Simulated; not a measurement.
## Bands by layer and vacuum level of the (100) face of CsCl-type AlCo (8-atom slab)

How far below the vacuum do the levels of the (100) face of CsCl-type AlCo (8-atom slab) lie, and where along the normal do they sit?

Calculated with an electronic-structure code; DFT, PBE, plane-wave PAW, default files, scalar-relativistic.

Most raw output is cut from this account.

### 1. The structure

It takes space group Pm-3m (No. 221, cubic). The conventional cell has a = 2.819 Å, b = 2.819 Å, c = 2.819 Å, α = 90.00°, β = 90.00°, γ = 90.00°. Co has 8 Al at 2.44 Å nearest. Nearest to Al lie 8 Co at 2.44 Å. Farther neighbours are not listed.

### 2. The crystal that the slab is cut from

The crystal itself, as given and without relaxation, is the reference for what the surface changes.

The input, input.yaml:

```yaml
crystal:
  lattice:
    - [2.81940321, 0.0, 0.0]
    - [0.0, 2.81940321, 0.0]
    - [0.0, 0.0, 2.81940321]
  atoms:
    - { symbol: Co, position: [0.5, 0.5, 0.5], spin: 2.0 }
    - { symbol: Al, position: [0.0, 0.0, 0.0] }
magnetization:
  spin_polarized: true
kpoints:
  mp_grid: { grid: [14, 14, 14] }
scf:
  occupations: { method: fermi_dirac, width: 0.05 }
  n_extra_bands: 12
hamiltonian:
  xc: pbe
  pseudopotentials: { kind: paw }
output:
  forces: true
  stress: true
  efg: { contact_densities: true }
  dos:
    projected: true
    de: 0.05
    e_range: [-30, 12]
    nscf_kmesh: { grid: [20, 20, 20] }
```

The run is started by

```
> dft run input.yaml --threads 4 --pin off --max-ram 12288MiB --backend cpu --events-out ev --progress --plain --runs-dir out
```

Run time: 12 s. Hardware: 4 threads of Intel Xeon Platinum 8259CL at 2.50GHz (Skylake/Cascade Lake), shared host; peak memory 0.5 GiB.

This step gave:

| Property | Result |
| --- | --- |
| free energy | -5664.8263 eV |
| energy at zero smearing | -5664.8232 eV |
| smearing term TS | 0.006235 eV |
| Fermi energy | 15.07 eV |
| symmetry operations | 48 |
| pressure | 6.655 GPa |
| zero of energy | Fermi level |
| share of occupied states in no projected shell | 0.0153 of the occupied states in the window |
| DOS at the Fermi level | 0.6145 states/eV/cell |

This run's widths, added to any smearing of the DOS itself: Gaussian 0.2 eV, Lorentzian 0.2 eV plus 0.03 an eV of depth. Table of intensity by binding energy, zero at the Fermi level; values in % of the maximum within 13 eV:

| binding energy (eV) | 21.2 eV | 60 eV | 1486.7 eV | 2984.3 eV | 5414.7 eV |
| --- | --- | --- | --- | --- | --- |
| -1 | 1.08 | 1.07 | 1.09 | 1.14 | 1.23 |
| 0 | 6.83 | 6.78 | 6.87 | 7.06 | 7.46 |
| 1 | 59.2 | 59.2 | 59.1 | 58.9 | 58.4 |
| 2 | 55.2 | 55.1 | 55.5 | 56.4 | 58.5 |
| 3 | 37.5 | 37.1 | 37.4 | 38.0 | 38.8 |
| 4 | 17.5 | 17.0 | 19.0 | 23.1 | 32.6 |
| 5 | 6.84 | 6.32 | 8.35 | 12.2 | 20.6 |
| 6 | 4.98 | 4.30 | 7.04 | 12.0 | 22.7 |
| 7 | 2.65 | 2.03 | 4.73 | 9.75 | 20.7 |
| 8 | 1.55 | 1.10 | 3.27 | 7.49 | 17.0 |
| 9 | 1.02 | 0.675 | 2.53 | 6.25 | 14.9 |
| 10 | 0.665 | 0.424 | 1.94 | 5.06 | 12.5 |
| 11 | 0.339 | 0.232 | 1.07 | 2.81 | 7.01 |
| 12 | - | 0.115 | 0.247 | 0.518 | 1.16 |

Maxima picked by a test of local sharpness, so broad peaks and shoulders can be missing; peaks within 0.45 eV of a curve's cut are left out. Valence peaks, by row:

| photon energy (eV) | binding energy (eV) | height (% of the maximum within 13 eV) | main shell | its share (%) |
| --- | --- | --- | --- | --- |
| 21.2 | 2.85 | 39.32 | Co 3d | 96.34 |
| 21.2 | 1.45 | 100 | Co 3d | 99.09 |
| 60 | 2.85 | 38.94 | Co 3d | 97.75 |
| 60 | 1.45 | 100 | Co 3d | 99.56 |
| 1487 | 2.85 | 39.14 | Co 3d | 96.01 |
| 1487 | 1.45 | 100 | Co 3d | 98.31 |
| 2984 | 5.55 | 13.28 | Al 3s | 44.97 |
| 2984 | 2.9 | 39.52 | Co 3d | 92.49 |
| 2984 | 1.45 | 100 | Co 3d | 95.8 |
| 5415 | 5.6 | 23.64 | Al 3s | 56.01 |
| 5415 | 3.8 | 35.15 | Co 3d | 51.16 |
| 5415 | 2.9 | 39.99 | Co 3d | 85.78 |
| 5415 | 1.45 | 100 | Co 3d | 89.92 |

The spectra weight each projected shell by its atomic cross section (Dirac–Hartree–Slater) and angular factor, for unpolarised light with the analyser at 54.7° from the beam. Broadening, on top of any smearing of the DOS itself: a Gaussian of 0.2 eV and a Lorentzian of 0.2 eV plus 0.03 times the binding energy (full widths), Fermi edge at 300 K. Curves are cut 10 eV under the photon energy, above any shell that the free atom's threshold puts out of reach, or at the lower edge of the window: 11.2 eV at 21.2 eV, 12.8 eV at 60 eV, 12.8 eV at 1486.7 eV, 12.8 eV at 2984.3 eV and 12.8 eV at 5414.7 eV. Dipole terms alone, which is rough above 3 keV; no background, satellites or final-state effects.

Share of each shell in the spectrum's area (%), by photon energy:

| shell | 21.2 eV | 60 eV | 1486.7 eV | 2984.3 eV | 5414.7 eV |
| --- | --- | --- | --- | --- | --- |
| Co 4s | 0.4 | 0.2 | 3.6 | 10.2 | 22.2 |
| Co 3d | 94.6 | 97.1 | 88.0 | 74.1 | 53.2 |
| Al 3s | 2.1 | 0.9 | 6.1 | 12.9 | 21.7 |
| Al 3p | 2.6 | 1.8 | 1.9 | 2.1 | 2.0 |

At this lattice the functional leaves a pressure of 6.7 GPa, which widens the bands against the functional's own equilibrium. The starting moments died away, so the state found is non-magnetic. At the Fermi level the DOS is 0.61 states/eV a cell, and on the broadened curves Co 3d holds 78 % of the total there.

### 3. Relaxation

System of this step: AlCo. The cell holds 8 atoms: 4 Al and 4 Co. Its edges and angles: a = 2.819 Å, b = 2.819 Å, c = 25.868 Å, α = 90.0°, β = 90.0°, γ = 90.0°. It derives from AlCo. How the cell was made: stoichiometric; faces unlike. Regions: L1, 1 atom (1 Al); L2, 1 atom (1 Co); L3, 1 atom (1 Al); mid, 2 atoms (1 Co and 1 Al); rest, 3 atoms (2 Co and 1 Al). Vacuum lies along c.

The cut or typed positions aren't at rest, and spectra shift with geometry, so the relaxation comes first. 3 atoms are held to stand for the bulk. A dipole correction cancels the field between unlike faces.

The input, input.yaml:

```yaml
crystal:
  lattice:
    - [2.81940321, 0.0, 0.0]
    - [0.0, 2.81940321, 0.0]
    - [0.0, 0.0, 25.867911235]
  atoms:
    - { symbol: Al, position: [1.0, 1.0, 0.69073653] }
    - { symbol: Co, position: [0.5, 0.5, 0.636240378], spin: 2.0 }
    - { symbol: Al, position: [1.0, 1.0, 0.581744227] }
    - { symbol: Co, position: [0.5, 0.5, 0.527248076], spin: 2.0 }
    - { symbol: Al, position: [1.0, 1.0, 0.472751924] }
    - { symbol: Co, position: [0.5, 0.5, 0.418255773], spin: 2.0 }
    - { symbol: Al, position: [1.0, 1.0, 0.363759622] }
    - { symbol: Co, position: [0.5, 0.5, 0.30926347], spin: 2.0 }
magnetization:
  spin_polarized: true
kpoints:
  mp_grid: { grid: [10, 10, 1] }
scf:
  occupations: { method: fermi_dirac, width: 0.05 }
  n_extra_bands: 8
hamiltonian:
  xc: pbe
  pseudopotentials: { kind: paw }
output:
  forces: true
  write_potential: true
  volumetric_format: []
efield:
  axis: 3
  dipole_correction: true
relax:
  f_tol: 0.03
  max_steps: 45
  constraints: [{ sites: [5, 6, 7] }]
```

Run time: 60 s. Hardware: 4 threads; peak memory 0.81 GiB.

The steps of the relaxation:

| step | energy less that of the first step (eV) | largest force component (eV/Å) |
| --- | --- | --- |
| 1 | 0.0000 | 0.6808 |
| 2 | -0.0446 | 0.4162 |
| 3 | -0.0609 | 0.0938 |
| 4 | -0.0616 | 0.0068 |

Forces are held to the 8 operations that the run works with; a distortion that breaks them can't arise in this run.

The atoms that moved most (Å):

| atom | dx | dy | dz | length |
| --- | --- | --- | --- | --- |
| Co2 | 0.000 | 0.000 | 0.238 | 0.238 |
| Al1 | 0.000 | 0.000 | 0.180 | 0.180 |
| Al3 | 0.000 | 0.000 | 0.136 | 0.136 |
| Co4 | 0.000 | 0.000 | 0.091 | 0.091 |
| Al5 | 0.000 | 0.000 | 0.043 | 0.043 |

Final coordinates:

```cif
data_structure
_symmetry_space_group_name_H-M 'P 1'
_symmetry_Int_Tables_number 1
_cell_length_a 2.8194
_cell_length_b 2.8194
_cell_length_c 25.8679
_cell_angle_alpha 90.000
_cell_angle_beta 90.000
_cell_angle_gamma 90.000
_cell_volume 205.62
loop_
_atom_site_label
_atom_site_type_symbol
_atom_site_fract_x
_atom_site_fract_y
_atom_site_fract_z
_atom_site_occupancy
Al1 Al 0.00000 0.00000 0.69771 1
Co2 Co 0.50000 0.50000 0.64543 1
Al3 Al 0.00000 0.00000 0.58699 1
Co4 Co 0.50000 0.50000 0.53075 1
Al5 Al 0.00000 0.00000 0.47443 1
Co6 Co 0.50000 0.50000 0.41826 1
Al7 Al 0.00000 0.00000 0.36376 1
Co8 Co 0.50000 0.50000 0.30926 1
```

Numbers from this step:

```yaml
free_energy: -22656.4799 eV
energy_at_zero_smearing: -22656.4591 eV
smearing_term_ts: 0.04158 eV
fermi_energy: 4.333 eV
magnetization: 1.949 μB
absolute_magnetization: 2.359 μB
site_moments: 0.009220, 0.4246, -0.01110, 0.1309, -0.007674, 0.1094, -0.03229, 1.297 μB
symmetry_operations: 8
work_function_upper_face: 3.795 eV
work_function_lower_face: 4.467 eV
```

The relaxation ends 7.7 meV an atom lower, with a largest force component of 0.0068 eV/Å on the free atoms.

### 4. Bands by layer

This is the main run. States are solved along the surface zone's path and weighed by where they lie along the normal, since photoemission sees the top layers.

The input, input.yaml:

```yaml
crystal:
  lattice:
    - [2.81940321, 0.0, 0.0]
    - [0.0, 2.81940321, 0.0]
    - [0.0, 0.0, 25.867911235]
  atoms:
    - { symbol: Al, position: [1.0, 1.0, 0.6977086677] }
    - { symbol: Co, position: [0.5, 0.5, 0.6454250234], spin: 2.0 }
    - { symbol: Al, position: [1.0, 1.0, 0.5869857904] }
    - { symbol: Co, position: [0.5, 0.5, 0.5307489565], spin: 2.0 }
    - { symbol: Al, position: [1.0, 1.0, 0.4744258513] }
    - { symbol: Co, position: [0.5, 0.5, 0.418255773], spin: 2.0 }
    - { symbol: Al, position: [1.0, 1.0, 0.363759622] }
    - { symbol: Co, position: [0.5, 0.5, 0.30926347], spin: 2.0 }
magnetization:
  spin_polarized: true
kpoints:
  mp_grid: { grid: [14, 14, 1] }
scf:
  occupations: { method: fermi_dirac, width: 0.05 }
  n_extra_bands: 8
hamiltonian:
  xc: pbe
  pseudopotentials: { kind: paw }
output:
  forces: true
  write_potential: true
  volumetric_format: []
  efg: { contact_densities: true }
  dos:
    projected: true
    de: 0.05
    e_range: [-30, 12]
    method: { smearing: { sigma: 0.15, scheme: gaussian } }
  eigenstates:
    kpoints:
      - [0.5, 0.5, 0.0]
      - [0.475, 0.475, 0.0]
      - [0.45, 0.45, 0.0]
      - [0.425, 0.425, 0.0]
      - [0.4, 0.4, 0.0]
      - [0.375, 0.375, 0.0]
      # [... 40 more points ...]
      - [0.5, 0.42857143, 0.0]
      - [0.5, 0.46428571, 0.0]
    e_range: [-8.0, 4.0]
    unfold:
      supercell_matrix: [[1, 0, 0], [0, 1, 0], [0, 0, 1]]
      layers:
        axis: 3
        edges: [0.154632, 0.391008, 0.421982, 0.58499, 0.616204, 0.85234]
efield:
  axis: 3
  dipole_correction: true
```

It took 70 s on 4 threads; peak memory 0.92 GiB.

This step gave:

```yaml
free_energy: -22656.4723 eV
energy_at_zero_smearing: -22656.4495 eV
smearing_term_ts: 0.04559 eV
fermi_energy: 4.324 eV
magnetization: 2.060 μB
absolute_magnetization: 2.461 μB
site_moments: 0.01270, 0.4608, -0.01154, 0.1388, -0.007294, 0.1090, -0.03094, 1.331 μB
share_of_occupied_states_in_no_projected_shell: 0.0155 of the occupied states in the window
dos_at_the_fermi_level: 5.463 states/eV/cell
work_function_upper_face: 3.780 eV
work_function_lower_face: 4.486 eV
```

A(k,E), total, spin up over k along the path and E. Zero: Fermi level.

Ten even steps from '_' (0.1 eV⁻¹) to '@' (10.1 eV⁻¹), each cell a mean:
```
++--............________________..____..............__..--++
............::..____..______......____________________..::::
__..::..::......________________....________________......__
::....::....____..______________..::..____________::......::
....::::..__..____..............__..::::........::::::--::..
::--::::..........____......______..::----============--::::
**==--..........::::::::::::::::::::::------====--------++**
==++**++--::::::--**%%@@@@@@%%##++======++++++====--==++====
--==++##@@%%##%%@@@@%%@@@@@@%%%%%%%%####********++++**++==--
::::--==**%%@@@@##**++======++++**##########++==++++==--::::
------------======----::::::----======++****####**++==------
==--::--==******++==============================------::--==
++++++++**++==--------============--::........::::----==++++
**++++==--::....................::::--::..........::--++****
::::::..____....__..............__..::....____....::------::
::::::....______..______________....__..........::----::::::
..::......________..__________..______..::::::::--::::::::..
____........________..........________..::----::--::....____
______......________________________....::------::..________
________..____________________________....::....____________
________....______..__________..____......__________________
__________..__________......__________..____________________
```
Columns: k along the path (Å⁻¹) from 0 to 3.80; rows upwards: E (eV) from -7.7 to 2.76.

A(k,E), total, spin dn over k along the path and E. Zero: Fermi level.

Ten even steps from '_' (0.1 eV⁻¹) to '@' (9.3 eV⁻¹), each cell a mean:
```
==::..::....::..__....________....________....________..--==
....::..::......______........__..__________________..::....
..::::....::..__..______________..::..____________::::::....
--::::::::........................::--::....::::----::::----
--====--::......::::----------::::::--========++==--======--
**++==--::....::--------====----------==++++++==--==++++++**
======------------==++******++==--------====----====----====
====++##**++++++++##############****++++++++****++++++++====
::::--++%%%%%%@@@@%%############%%%%%%%%%%####********==--::
::------==++**++======------====++++**********++**++==----::
==----------==++++====------============++++++==--------====
++==----==++**++==================----::::::::::::::::::==++
==++++++++==::::......::::::....::--::........::::----======
==++==--::....__......______........--::________..::--++++==
::::::..____....____..........____..::....__......::----::::
::::......______..______________..____........::::----::::::
..::::......______..__________..______..::::::------::::::..
____........________..........________..::----::--::..______
______......________________________....::------::..________
________....____..____________________....::....____________
________......____..__________..____......__________________
__________..__..______......______..__..____________________
```
Columns: k along the path (Å⁻¹) from 0 to 3.80; rows upwards: E (eV) from -7.7 to 2.76.

A(k,E), top over k along the path and E. Zero: Fermi level.

Ten even steps from '0' (0.04 eV⁻¹) to '9' (4.82 eV⁻¹), each cell a mean:
```
853322210100000110000000000248
222222210011111120000000001322
112223111000000012000000023111
212332101100000113210001332122
123321111111111112444345533321
433211122222222222456654344334
443221112334443332234433444444
445433223578997643333344433444
234566789998889998766666554432
233457887654445666677776544332
543345554322222344456655543345
554456754433333444554333333355
456665443333333344321122345654
443322112211111222321011133444
222100110112222101221011233322
222210001000000010012223442222
222111000100000100013444322222
001111100011111000123332221100
000111110000000001112222110000
000011011000000011011110000000
000011100100000100111000000000
000001010001110001010000000000
```
Columns: k along the path (Å⁻¹) from 0 to 3.80; rows upwards: E (eV) from -7.7 to 2.76.

A(k,E), middle over k along the path and E. Zero: Fermi level.

Ten even steps from '0' (0.06 eV⁻¹) to '9' (7.25 eV⁻¹), each cell a mean:
```
421111110000000010000000000024
111111110000000010000000000011
112111000000000011000000000111
321111000100000112200000011123
222110100111111101222112223432
442110011111111111123333444334
554211111223332211122222332355
345632234688888765444445433543
234698899877777788877776566432
223457765443334455666655554322
332222344433333344456765433333
432235665444444443333333322224
444565322222222233211122333344
566432111111111112311001123565
333100110001110001211001123433
222110001000000010011111233222
121110000100000100012112232221
001111000001010000012222322100
000100000000000000112333210000
000110000000000000001321000000
000010000100000100001000000000
000001000001110000010000000000
```
Columns: k along the path (Å⁻¹) from 0 to 3.80; rows upwards: E (eV) from -7.7 to 2.76.

A(k,E), bottom over k along the path and E. Zero: Fermi level.

Values in eV⁻¹, 12 rows by 16 columns, each cell a mean:
```
1.03 0.71 0.77 0.73 0.39 0.54 0.42 0.49 0.52 0.32 0.60 0.80 0.70 0.55 0.98 1.27
0.98 1.03 0.77 0.63 0.61 0.42 0.50 0.43 0.51 0.82 0.68 0.61 0.75 1.49 1.48 0.88
1.96 1.97 1.12 0.89 1.32 1.91 1.91 1.97 1.76 1.35 1.23 1.24 1.71 1.67 1.74 1.98
2.28 2.02 2.40 2.59 2.71 2.55 2.61 2.52 2.52 2.81 3.32 3.48 2.93 2.41 2.14 2.29
2.12 2.98 3.83 3.61 3.54 3.87 4.10 4.00 3.73 3.55 3.65 3.64 3.52 3.25 2.86 2.12
1.68 2.09 2.33 2.96 2.83 2.18 1.79 1.98 2.47 2.66 2.48 2.54 2.61 2.43 2.12 1.70
2.61 2.14 2.24 2.00 1.64 1.60 1.65 1.63 1.65 1.53 1.11 1.06 1.13 1.40 1.69 2.55
2.12 1.43 0.66 0.55 0.50 0.58 0.58 0.58 0.59 1.02 0.97 0.50 0.56 0.95 1.88 2.17
0.50 0.77 0.34 0.21 0.41 0.26 0.30 0.27 0.36 0.36 0.71 0.80 0.91 1.36 0.97 0.49
0.14 0.45 0.60 0.27 0.17 0.39 0.41 0.42 0.25 0.18 0.68 1.40 1.43 0.82 0.30 0.13
0.06 0.13 0.55 0.45 0.30 0.13 0.13 0.12 0.22 0.38 0.65 0.71 0.45 0.16 0.07 0.06
0.04 0.05 0.29 0.52 0.32 0.38 0.40 0.40 0.29 0.50 0.43 0.11 0.08 0.05 0.04 0.04
```
Columns: k along the path (Å⁻¹) from 0 to 3.80; rows upwards: E (eV) from -7.7 to 2.76.

Peaks of A(k,E) at the labelled points: for each region the eleven nearest the zero at most, each over 6 % of that point's highest, and the highest may be left out; weight and spread sum the levels within three half widths or 0.3 eV, so near peaks share levels. Peaks of the spectral function, the first 40 of 103 rows:

| point | weight on | E (eV) | A (1/eV) | weight near the peak | rms spread of levels (eV) |
| --- | --- | --- | --- | --- | --- |
| M | total | -4.72 | 5.241 | 6 | 0.345 |
| M | total | -3.52 | 12.01 | 13 | 0.299 |
| M | total | -2.98 | 10.2 | 14 | 0.404 |
| M | total | -2.42 | 11.87 | 10 | 0.233 |
| M | total | -0.08 | 12.85 | 12 | 0.255 |
| M | total | 1.06 | 7.518 | 5 | 0.123 |
| M | total | 2.7 | 11.89 | 11 | 0.176 |
| M | top | -4.98 | 1.837 | 1.578 | 0.157 |
| M | top | -4.74 | 1.781 | 1.858 | 0.287 |
| M | top | -3.46 | 2.526 | 2.741 | 0.293 |
| M | top | -3 | 2.476 | 3.327 | 0.424 |
| M | top | -2.38 | 4.071 | 3.309 | 0.304 |
| M | top | -1.76 | 1.428 | 1.88 | 0.413 |
| M | top | -0.62 | 2.855 | 2.775 | 0.273 |
| M | top | 0.16 | 2.319 | 2.028 | 0.217 |
| M | top | 1.08 | 1.519 | 0.826 | 0.057 |
| M | top | 2.74 | 5.121 | 4.558 | 0.164 |
| M | middle | -4.98 | 1.928 | 1.358 | 0.149 |
| M | middle | -4.14 | 3.208 | 3.962 | 0.274 |
| M | middle | -3.74 | 5.082 | 4.675 | 0.257 |
| M | middle | -2.96 | 3.685 | 4.426 | 0.38 |
| M | middle | -2.42 | 3.851 | 3.355 | 0.236 |
| M | middle | -0.96 | 2.597 | 2.207 | 0.224 |
| M | middle | -0.74 | 2.679 | 2.92 | 0.347 |
| M | middle | -0.08 | 5.592 | 4.159 | 0.153 |
| M | middle | 1.08 | 3.183 | 1.918 | 0.057 |
| M | middle | 2.62 | 3.845 | 3.214 | 0.157 |
| M | bottom | -4.68 | 0.478 | 0.325 | 0.3 |
| M | bottom | -3.5 | 3.838 | 3.66 | 0.267 |
| M | bottom | -2.98 | 2.998 | 4.685 | 0.392 |
| M | bottom | -2.54 | 3.02 | 3.183 | 0.261 |
| M | bottom | -1.26 | 2.185 | 2.361 | 0.325 |
| M | bottom | -1 | 2.17 | 3.121 | 0.379 |
| M | bottom | -0.46 | 2.953 | 3.205 | 0.31 |
| M | bottom | 0.36 | 1.695 | 2.232 | 0.382 |
| M | bottom | 0.82 | 2.436 | 2.406 | 0.275 |
| Γ | total | -7.52 | 3.311 | 2 | 0.004 |
| Γ | total | -5.7 | 3.312 | 2 | 0.042 |
| Γ | total | -4.16 | 3.105 | 2 | 0.112 |
| Γ | total | -3.02 | 7.828 | 10 | 0.302 |

[end of part 1 of 2]

[Logs are printed without paths, hosts, clocks, repeated set-up lines and the standing remarks that a program may print on its own settings, such as how far it seeks lower states.]

[Hosts, paths, dates, database ids (printed as entryN), source tags and the programs' standing remarks are cut or masked in the printed files.]

[Maps of the electrostatic potential energy from the program leave out the sawtooth potential of an applied field or a dipole correction, so their vacuum need not be flat; work functions include it.]
